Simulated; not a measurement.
**In2S3 (R-3c): G0W0 under other settings**

A base run on In2S3 (R-3c), then changed inputs.

Calculated with an electronic-structure code; G0W0 on PBEsol, plane waves, PAW.

Report form: the programs' logs are mostly left out.

### Step 1. The structure

It takes space group R-3c (No. 167, trigonal). Conventional cell: a = 6.561 Å, b = 6.561 Å, c = 17.570 Å, α = 90.00°, β = 90.00°, γ = 120.00°. Nearest to In lie 6 S at 2.55 to 2.69 Å. Nearest to S lie 4 In at 2.55 to 2.69 Å. Farther neighbours and most contacts between anions are not listed.

Geometry: measured cell, ions relaxed with PBEsol. The runs that relaxed it are not among those shown. The default PAW set here is soft_2. Its files were made with PBE.

### Step 2. The base run: 2×2×2 mesh, 510 empty bands, screening to 102 eV

G0W0 replaces the xc potential by the self-energy, built once from these orbitals. Only a window of levels is corrected, while the sums run over the empty bands that the input names.

Input file input.yaml:

```yaml
crystal:
  lattice:
    - [3.2805, 1.8939975581, 5.8566666667]
    - [-3.2805, 1.8939975581, 5.8566666667]
    - [0.0, -3.7879951162, 5.8566666667]
  atoms:
    - { symbol: In, position: [0.3554877276, 0.3554877276, 0.3554877276] }
    - { symbol: In, position: [0.1445122724, 0.1445122724, 0.1445122724] }
    - { symbol: In, position: [0.6445122724, 0.6445122724, 0.6445122724] }
    - { symbol: In, position: [0.8554877276, 0.8554877276, 0.8554877276] }
    - { symbol: S, position: [0.5471086967, 0.9528913033, 0.25] }
    - { symbol: S, position: [0.25, 0.5471086967, 0.9528913033] }
    - { symbol: S, position: [0.9528913033, 0.25, 0.5471086967] }
    - { symbol: S, position: [0.4528913033, 0.0471086967, 0.75] }
    - { symbol: S, position: [0.75, 0.4528913033, 0.0471086967] }
    - { symbol: S, position: [0.0471086967, 0.75, 0.4528913033] }
kpoints:
  mp_grid: { grid: [2, 2, 2] }
hamiltonian:
  xc: pbesol
scf:
  occupations: { method: fixed }
gw:
  n_empty_bands: 510
  ecut_chi: 102
  qp_bands: [v3, c3]
  qp_kpoints: band_edges
  screening: { model: contour_deformation }
```

The run is started by

```console
dft run input.yaml --threads 3 --pin off --max-ram 92160MiB --backend cuda --events-out ev --progress --plain --runs-dir out --devices 1 --max-vram 13GiB
```

The job ended after 11 s (1 × NVIDIA H100 80GB HBM3 (shared by 6 runs) with 3 threads of AMD EPYC 7R13 (Zen 3), shared host; peak memory 1.5 GiB).

Numbers from this step:

```
bands summed                                 : 554
RPA ε∞ on this mesh (eigenvalues)            : 23.26, 30.68, 30.68
plane waves in the screening matrix          : 519
q-points in the mesh                         : 8
G0W0 gap on the mesh                         : 1.299 eV
k of the valence top                         : 0, -0.5, -0.5
k of the conduction bottom                   : 0, 0, 0
starting gap on the mesh                     : 0.6451 eV
Z at the valence top                         : 0.7041
Z at the conduction bottom                   : 0.7440
least direct G0W0 gap on the computed points : 1.355 eV
```

The gap on the mesh goes from 0.65 eV to 1.30 eV, a correction of +0.65 eV. Between the two edge states, bare exchange in place of the xc potential would open the gap by 7.12 eV, and correlation takes back 6.46 eV.

### Step 3. Variant: low screening cutoff

Changes to input.yaml since step 2:

```diff
@@ -23,4 +23,4 @@
 gw:
-  n_empty_bands: 510
-  ecut_chi: 102
+  n_empty_bands: 651
+  ecut_chi: 40
   qp_bands: [v3, c3]
```

The job ended after 12 s (1 × NVIDIA H100 80GB HBM3 (shared by 6 runs) with 3 threads; peak memory 1.4 GiB).

Against the base:

| setting | base | variant |
| --- | --- | --- |
| empty bands | 510 | 651 |
| screening cutoff (eV) | 102 | 40 |

| quantity | variant | base |
| --- | --- | --- |
| starting gap on the mesh | 0.645 | 0.645 |
| G0W0 gap on the mesh | 1.252 | 1.299 |
| least direct G0W0 gap on the computed points | 1.311 | 1.355 |
| Z at the valence top | 0.714 | 0.704 |
| Z at the conduction bottom | 0.753 | 0.744 |

### Step 4. Variant: all filled levels at the zone centre

Changes to input.yaml since step 3:

```diff
@@ -23,6 +23,6 @@
 gw:
-  n_empty_bands: 651
-  ecut_chi: 40
-  qp_bands: [v3, c3]
-  qp_kpoints: band_edges
+  n_empty_bands: 495
+  ecut_chi: 100
+  qp_bands: [lowest, c2]
+  qp_kpoints: [[0, 0, 0]]
   screening: { model: contour_deformation }
```

Elapsed: 10 s, on 1 × NVIDIA H100 80GB HBM3 (shared by 6 runs) with 3 threads; peak memory 1.4 GiB.

Absolute levels on the run's own zero. QP, by row, the first 40 of 46 rows:

| k index | band | KS (eV) | Sigma_x (eV) | Sigma_c (eV) | Vxc (eV) | Z | QP linearised (eV) | QP (eV) | source | doubts |
| --- | --- | --- | --- | --- | --- | --- | --- | --- | --- | --- |
| 0 | 1 | -7.14 | -38.56 | 7.458 | -29.66 | 0.6645 | -8.561 | -8.575 | root | sigma_c_rises |
| 0 | 2 | -7.14 | -38.56 | 7.458 | -29.66 | 0.6645 | -8.561 | -8.575 | root | sigma_c_rises |
| 0 | 3 | -6.902 | -39.79 | 7.125 | -30.96 | 0.6691 | -8.471 | -8.608 | root | energies_apart |
| 0 | 4 | -6.902 | -39.79 | 7.125 | -30.96 | 0.6691 | -8.471 | -8.608 | root | energies_apart |
| 0 | 5 | -6.741 | -41.55 | 6.895 | -32.7 | 0.6889 | -8.565 | -8.69 | root | energies_apart |
| 0 | 6 | -6.741 | -41.55 | 6.895 | -32.7 | 0.6889 | -8.565 | -8.69 | root | energies_apart |
| 0 | 7 | -6.74 | -40.48 | 6.888 | -31.77 | 0.6778 | -8.427 | -8.555 | root | energies_apart |
| 0 | 8 | -6.708 | -41.7 | 6.899 | -32.84 | 0.6885 | -8.539 | -8.666 | root | energies_apart |
| 0 | 9 | -6.708 | -41.7 | 6.899 | -32.84 | 0.6885 | -8.539 | -8.666 | root | energies_apart |
| 0 | 10 | -6.668 | -41.11 | 6.791 | -32.42 | 0.6871 | -8.453 | -8.572 | root | energies_apart |
| 0 | 11 | -6.596 | -41.83 | 6.754 | -33.11 | 0.692 | -8.458 | -8.566 | root | energies_apart |
| 0 | 12 | -6.596 | -41.83 | 6.754 | -33.11 | 0.692 | -8.458 | -8.566 | root | energies_apart |
| 0 | 13 | -6.594 | -41.8 | 6.737 | -33.08 | 0.6932 | -8.46 | -8.567 | root | energies_apart |
| 0 | 14 | -6.592 | -41.78 | 6.737 | -33.08 | 0.692 | -8.452 | -8.559 | root | energies_apart |
| 0 | 15 | -6.592 | -41.78 | 6.737 | -33.08 | 0.692 | -8.452 | -8.559 | root | energies_apart |
| 0 | 16 | -6.585 | -41.88 | 6.746 | -33.16 | 0.692 | -8.449 | -8.557 | root | energies_apart |
| 0 | 17 | -6.585 | -41.88 | 6.746 | -33.16 | 0.692 | -8.449 | -8.557 | root | energies_apart |
| 0 | 18 | -6.55 | -42.01 | 6.734 | -33.3 | 0.6924 | -8.417 | -8.525 | root | energies_apart |
| 0 | 19 | -6.55 | -42.01 | 6.734 | -33.3 | 0.6924 | -8.417 | -8.525 | root | energies_apart |
| 0 | 20 | -6.543 | -42.06 | 6.738 | -33.34 | 0.6927 | -8.416 | -8.525 | root | energies_apart |
| 0 | 21 | -6.245 | -23.61 | 8.135 | -15.49 | 0.5453 | -6.23 | -6.23 | root | z_under_floor |
| 0 | 22 | -4.481 | -25.28 | 7.504 | -17.62 | 0.6087 | -4.641 | -4.639 | root |  |
| 0 | 23 | -4.183 | -26.21 | 7.359 | -18.61 | 0.6222 | -4.423 | -4.419 | root |  |
| 0 | 24 | -4.183 | -26.21 | 7.359 | -18.61 | 0.6222 | -4.423 | -4.419 | root |  |
| 0 | 25 | -3.469 | -27.92 | 7.076 | -20.48 | 0.6431 | -3.846 | -3.837 | root |  |
| 0 | 26 | -3.469 | -27.92 | 7.076 | -20.48 | 0.6431 | -3.846 | -3.837 | root |  |
| 0 | 27 | 0.4075 | -18.18 | 4.092 | -13.7 | 0.7 | 0.0044 | 0.0204 | root |  |
| 0 | 28 | 0.764 | -18.03 | 3.991 | -13.67 | 0.6938 | 0.3867 | 0.3936 | root |  |
| 0 | 29 | 2.508 | -17.42 | 3.088 | -14.01 | 0.7818 | 2.192 | 2.191 | root |  |
| 0 | 30 | 2.631 | -17.32 | 3.623 | -13.36 | 0.7167 | 2.289 | 2.289 | root |  |
| 0 | 31 | 2.631 | -17.32 | 3.623 | -13.36 | 0.7167 | 2.289 | 2.289 | root |  |
| 0 | 32 | 3.253 | -17.33 | 3.471 | -13.55 | 0.7056 | 2.945 | 2.948 | root |  |
| 0 | 33 | 3.871 | -17.33 | 3.563 | -13.47 | 0.6286 | 3.58 | 3.582 | root |  |
| 0 | 34 | 3.871 | -17.33 | 3.563 | -13.47 | 0.6286 | 3.58 | 3.582 | root |  |
| 0 | 35 | 4.236 | -16.52 | 3.4 | -12.81 | 0.6253 | 3.913 | 3.921 | root |  |
| 0 | 36 | 6.051 | -18.43 | 2.447 | -15.69 | 0.7062 | 5.747 | 5.753 | root |  |
| 0 | 37 | 6.051 | -18.43 | 2.447 | -15.69 | 0.7062 | 5.747 | 5.753 | root |  |
| 0 | 38 | 6.385 | -18.01 | 2.355 | -15.39 | 0.7056 | 6.113 | 6.117 | root |  |
| 0 | 39 | 6.416 | -18.22 | 2.648 | -15.25 | 0.6939 | 6.082 | 6.089 | root |  |
| 0 | 40 | 6.416 | -18.22 | 2.648 | -15.25 | 0.6939 | 6.082 | 6.089 | root |  |

Against the base:

| setting | base | variant |
| --- | --- | --- |
| empty bands | 510 | 495 |
| screening cutoff (eV) | 102 | 100 |
| levels asked | v3 to c3 | lowest to c2 |
| points asked | band edges | [[0, 0, 0]] |

### Step 5. Results

- base: 1.30 eV, 11 s
- low screening cutoff: 1.25 eV, 12 s
- all filled levels at the zone centre: direct gap at the listed points 1.35 eV, 10 s

In words: Low screening cutoff: the gap moves by −0.05 eV; such settings are too crude to quote. The variant differs from the base in empty bands and screening cutoff together, so the change can't be laid to one of them. All filled levels at the zone centre: only the listed points were computed; the least direct gap there is 1.35 eV, with empty bands, screening cutoff, levels asked and points asked changed against the base. All runs here use a coarse mesh and modest cutoffs; they test settings and are not final values. The 2×2×2 mesh is coarse for this cell (its supercell is 14 Å along the shortest edge). The RPA ε∞ on it, from the PBEsol start, is 23.26 and 30.68; such meshes misread the long-range screening, most where the gap is narrow. The RPA ε∞ on this mesh reaches over 25; with a narrow direct gap a coarse mesh can overstate it, and the correction is then too small. The many-body steps are scalar-relativistic: spin-orbit coupling is not in them.

[Paths, hosts, dates, memory and timing lines, banners, echoed tables and standing remarks are left out of the program output.]

[Logs are printed without paths, hosts, clocks, repeated set-up lines and the standing remarks that a program may print on its own settings, such as how far it seeks lower states.]

[Runs of the session that timed out or met a known fault of the program may be left out.]

[Cells called generated may have been cut or substituted from an entry of the Crystallography Open Database or the Materials Project.]

[Hosts, paths, dates, database ids (printed as entryN), source tags and the programs' standing remarks are cut or masked in the printed files.]
